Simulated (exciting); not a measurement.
# Core excitons at the Be K edge of BeF2

How far do the exchange and direct terms reshape the Be K edge of BeF2?

Method: X-ray absorption, core-level Bethe-Salpeter equation, exchange and statically screened direct term, Tamm-Dancoff, all-electron LAPW+lo LDA, in exciting sodium.

## Step 1: The starting structure

The structure is trigonal, space group P3_121 (No. 152). Conventional cell: a = 4.688 Å, b = 4.688 Å, c = 5.185 Å, α = 90.00°, β = 90.00°, γ = 120.00°. Nearest to F lie 2 Be at 1.53 Å. Nearest to Be lie 4 F at 1.53 Å. Farther neighbours and most contacts between anions are not listed.

Coordinates:

```xyz
9
Lattice="4.6880 0.0000 0.0000 -2.3440 4.0599 0.0000 0.0000 0.0000 5.1850" Properties=species:S:1:pos:R:3 pbc="T T T"
F     0.7313    3.4509    0.6239
F    -1.0103    2.9678    2.3523
F     0.2789    1.7011    4.0806
F     2.6229    2.3588    4.5611
F     3.0753    0.6090    2.8327
F     1.3337    1.0921    1.1044
Be    1.2423    2.1518    0.0000
Be   -1.1017    1.9082    3.4567
Be    2.2034    0.0000    1.7283
```

Differences between curves are given as r.m.s. difference over r.m.s. height.

## Step 2: Ground state

The species files are the program's own, with muffin-tin radii set in the input.

input.xml reads:

```
<input>
  <title>BeF2</title>
  <structure speciespath="." autormt="false" epslat="1.0e-5">
    <crystal>
      <basevect>8.8590360706 0.0000000000 0.0000000000</basevect>
      <basevect>-4.4295180353 7.6721502901 0.0000000000</basevect>
      <basevect>0.0000000000 0.0000000000 9.7982299544</basevect>
    </crystal>
    <species speciesfile="F.xml" rmt="1.401">
      <atom coord="0.5810000000 0.8500000000 0.1203333333"/>
      <atom coord="0.1500000000 0.7310000000 0.4536666667"/>
      <atom coord="0.2690000000 0.4190000000 0.7870000000"/>
      <atom coord="0.8500000000 0.5810000000 0.8796666667"/>
      <atom coord="0.7310000000 0.1500000000 0.5463333333"/>
      <atom coord="0.4190000000 0.2690000000 0.2130000000"/>
    </species>
    <species speciesfile="Be.xml" rmt="1.401">
      <atom coord="0.5300000000 0.5300000000 0.0000000000"/>
      <atom coord="0.0000000000 0.4700000000 0.6666666667"/>
      <atom coord="0.4700000000 0.0000000000 0.3333333333"/>
    </species>
  </structure>
  <groundstate do="fromscratch" xctype="LDA_PW" ngridk="4 4 3" rgkmax="6.5" gmaxvr="14" nempty="8" swidth="0.001" maxscl="100" epsengy="1e-5"/>
</input>
```

On the command line:

```
> OMP_NUM_THREADS=1 mpirun -n 4 exciting
```

The program printed:

```text
EXCITING SODIUM started
********************************************************************************
* Ground-state run starting from atomic densities                              *
********************************************************************************
+ Starting initialization                                                      +
 Lattice vectors (cartesian) :
      8.8590360706      0.0000000000      0.0000000000
     -4.4295180353      7.6721502901      0.0000000000
      0.0000000000      0.0000000000      9.7982299544
 Reciprocal lattice vectors (cartesian) :
      0.7092402895      0.4094800721     -0.0000000000
      0.0000000000      0.8189601441      0.0000000000
      0.0000000000     -0.0000000000      0.6412571798
 Unit cell volume                           :     665.9646841541
 Brillouin zone volume                      :       0.3724675187
 Species :    1 (F)
     parameters loaded from                 :    F.xml
     name                                   :    fluorine
     nuclear charge                         :      -9.00000000
     electronic charge                      :       9.00000000
     atomic mass                            :   34631.97043000
     muffin-tin radius                      :       1.40100000
     # of radial points in muffin-tin       :     250
     atomic positions (lattice) :
       1 :   0.05100000  0.32000000  0.12033333
       2 :   0.62000000  0.20100000  0.45366667
       3 :   0.73900000  0.88900000  0.78700000
       4 :   0.32000000  0.05100000  0.87966667
       5 :   0.20100000  0.62000000  0.54633333
       6 :   0.88900000  0.73900000  0.21300000
 Species :    2 (Be)
     parameters loaded from                 :    Be.xml
     name                                   :    beryllium
     nuclear charge                         :      -4.00000000
     electronic charge                      :       4.00000000
     atomic mass                            :   16428.20279000
     muffin-tin radius                      :       1.40100000
     # of radial points in muffin-tin       :     250
     atomic positions (lattice) :
       1 :   0.00000000  0.00000000  0.00000000
       2 :   0.47000000  0.94000000  0.66666667
       3 :   0.94000000  0.47000000  0.33333333
 Total number of atoms per unit cell        :       9
 Spin treatment                             :    spin-unpolarised
 Number of Bravais lattice symmetries       :      24
 Number of crystal symmetries               :       6
 k-point grid                               :       4    4    3
 Total number of k-points                   :      11
 k-point set is reduced with crystal symmetries
 R^MT_min * |G+k|_max (rgkmax)              :       6.50000000
 Species with R^MT_min                      :       1 (F)
 Maximum |G+k| for APW functions            :       4.63954318
 Maximum |G| for potential and density      :      14.00000000
 G-vector grid sizes                        :      40    40    45
 Total number of G-vectors                  :   30895
 Maximum angular momentum used for
     APW functions                          :       8
     computing H and O matrix elements      :       8
     potential and density                  :       8
     inner part of muffin-tin               :       2
 Total nuclear charge                       :     -66.00000000
 Total electronic charge                    :      66.00000000
 Total core charge                          :      18.00000000
 Total valence charge                       :      48.00000000
 Number of empty states                     :       8
 Total number of valence states             :      33
 Maximum Hamiltonian size                   :    1176
 Maximum number of plane-waves              :    1143
 Total number of local-orbitals             :      33
 Exchange-correlation type                  :       3
     Perdew-Wang, Phys. Rev. B 45, 13244 (1992)
 Smearing scheme                            :    Gaussian
 Smearing width                             :       0.00100000
 Using multisecant Broyden potential mixing
+ Ending initialization                                                        +
********************************************************************************
* Groundstate module started                                                   *
********************************************************************************
 Output level for this task is set to normal
+ Self-consistent loop started                                                 +
 Density and potential initialised from atomic data
+ SCF iteration number :    1                                                  +
 Total energy                               :      -652.93211046
 _______________________________________________________________
 Fermi energy                               :        -0.01126227
 Kinetic energy                             :       633.47818052
 Coulomb energy                             :     -1217.98041894
 Exchange energy                            :       -63.72364133
 Correlation energy                         :        -4.70623072
 DOS at Fermi energy (states/Ha/cell)       :         0.00000000
 Electron charges :
     core                                   :        18.00000000
     core leakage                           :         0.02958669
     valence                                :        48.00000000
     interstitial                           :        11.24774863
     charge in muffin-tin spheres :
                  atom     1     F          :         7.91681033
                  atom     2     F          :         7.91681033
                  atom     3     F          :         7.91681033
                  atom     4     F          :         7.91681033
                  atom     5     F          :         7.91681033
                  atom     6     F          :         7.91681033
                  atom     7    Be          :         2.41712980
                  atom     8    Be          :         2.41712980
                  atom     9    Be          :         2.41712980
     total charge in muffin-tins            :        54.75225137
     total charge                           :        66.00000000
 Estimated fundamental gap                  :         0.36794757
        valence-band maximum at    5      0.7500  0.5000  0.0000
     conduction-band minimum at    1      0.0000  0.0000  0.0000
[... further iterations ...]
| Convergence targets achieved. Performing final SCF iteration                 +
 Total energy                               :      -640.52476217
 _______________________________________________________________
 Fermi energy                               :         0.03451779
 Kinetic energy                             :       638.09884807
 Coulomb energy                             :     -1211.22344013
 Exchange energy                            :       -62.73244322
 Correlation energy                         :        -4.66772690
 DOS at Fermi energy (states/Ha/cell)       :         0.00000000
 Electron charges :
     core                                   :        18.00000000
     core leakage                           :         0.02898698
     valence                                :        48.00000000
     interstitial                           :        12.31971398
     charge in muffin-tin spheres :
                  atom     1     F          :         7.71735389
                  atom     2     F          :         7.71735389
                  atom     3     F          :         7.71735389
                  atom     4     F          :         7.71735389
                  atom     5     F          :         7.71735389
                  atom     6     F          :         7.71735389
                  atom     7    Be          :         2.45872089
                  atom     8    Be          :         2.45872089
                  atom     9    Be          :         2.45872089
     total charge in muffin-tins            :        53.68028602
     total charge                           :        66.00000000
 Estimated fundamental gap                  :         0.30368705
        valence-band maximum at    4      0.2500  0.2500  0.0000
     conduction-band minimum at    1      0.0000  0.0000  0.0000
+ Self-consistent loop stopped                                                 +
 STATE.OUT is written
********************************************************************************
* Groundstate module stopped                                                   *
********************************************************************************
 Total time spent (seconds)                 :       209.31
| EXCITING SODIUM stopped                                                      =
```

It took 3.5 min on 4 MPI ranks of Intel Xeon at 2.50GHz (Skylake/Cascade Lake), shared host.

The mesh shows a gap of 8.26 eV. Core levels (Dirac, from the valence top):

```
atom  level  energy (eV)
   F  1s1/2       -647.0
  Be  1s1/2        -93.8
```

## Step 3: A richer basis for the empty states

Each species file gets more local orbitals, built from u and its energy derivative at 0.15 Ha and u at 0.9 Ha.

input.xml is that of step 2.

SPECIES.xml, added lines reads:

```
<lo l="L">  <!-- L = 0, 1, 2 -->
  <wf matchingOrder="0" trialEnergy="0.1500" searchE="false"/>
  <wf matchingOrder="1" trialEnergy="0.1500" searchE="false"/>
  <wf matchingOrder="0" trialEnergy="0.9000" searchE="false"/>
</lo>
```

On the command line:

```
> OMP_NUM_THREADS=1 mpirun -n 4 exciting
```

The program printed:

```text
EXCITING SODIUM started
********************************************************************************
* Ground-state run starting from atomic densities                              *
********************************************************************************
+ Starting initialization                                                      +
[... lattice and species ...]
 Spin treatment                             :    spin-unpolarised
 Number of Bravais lattice symmetries       :      24
[...]
total charge in muffin-tins            :        56.45598718
     total charge                           :        66.00000000
+ Self-consistent loop stopped                                                 +
 STATE.OUT is written
********************************************************************************
* Groundstate module stopped                                                   *
********************************************************************************
 Total time spent (seconds)                 :       473.78
| EXCITING SODIUM stopped                                                      =
[key lines of the parts left out:]
Total energy                               :      -654.11366045
Fermi energy                               :        -0.23312290
```

Run time: 7.9 min. Hardware: 4 MPI ranks.

Against the first ground state the total energy moves by -41086 meV an atom and the gap by -8.26 eV. That is too much for a mere gain of freedom: a spurious state has entered, so the shipped basis is kept.

[end of part 1 of 3]

[Banner, clock and machine lines of the logs are left out without a mark of their own.]

[Logs are printed without paths, hosts, clocks, repeated set-up lines and the standing remarks that a program may print on its own settings, such as how far it seeks lower states.]

[Hosts, paths, dates, database ids (printed as entryN), source tags and the programs' standing remarks are cut or masked in the printed files.]
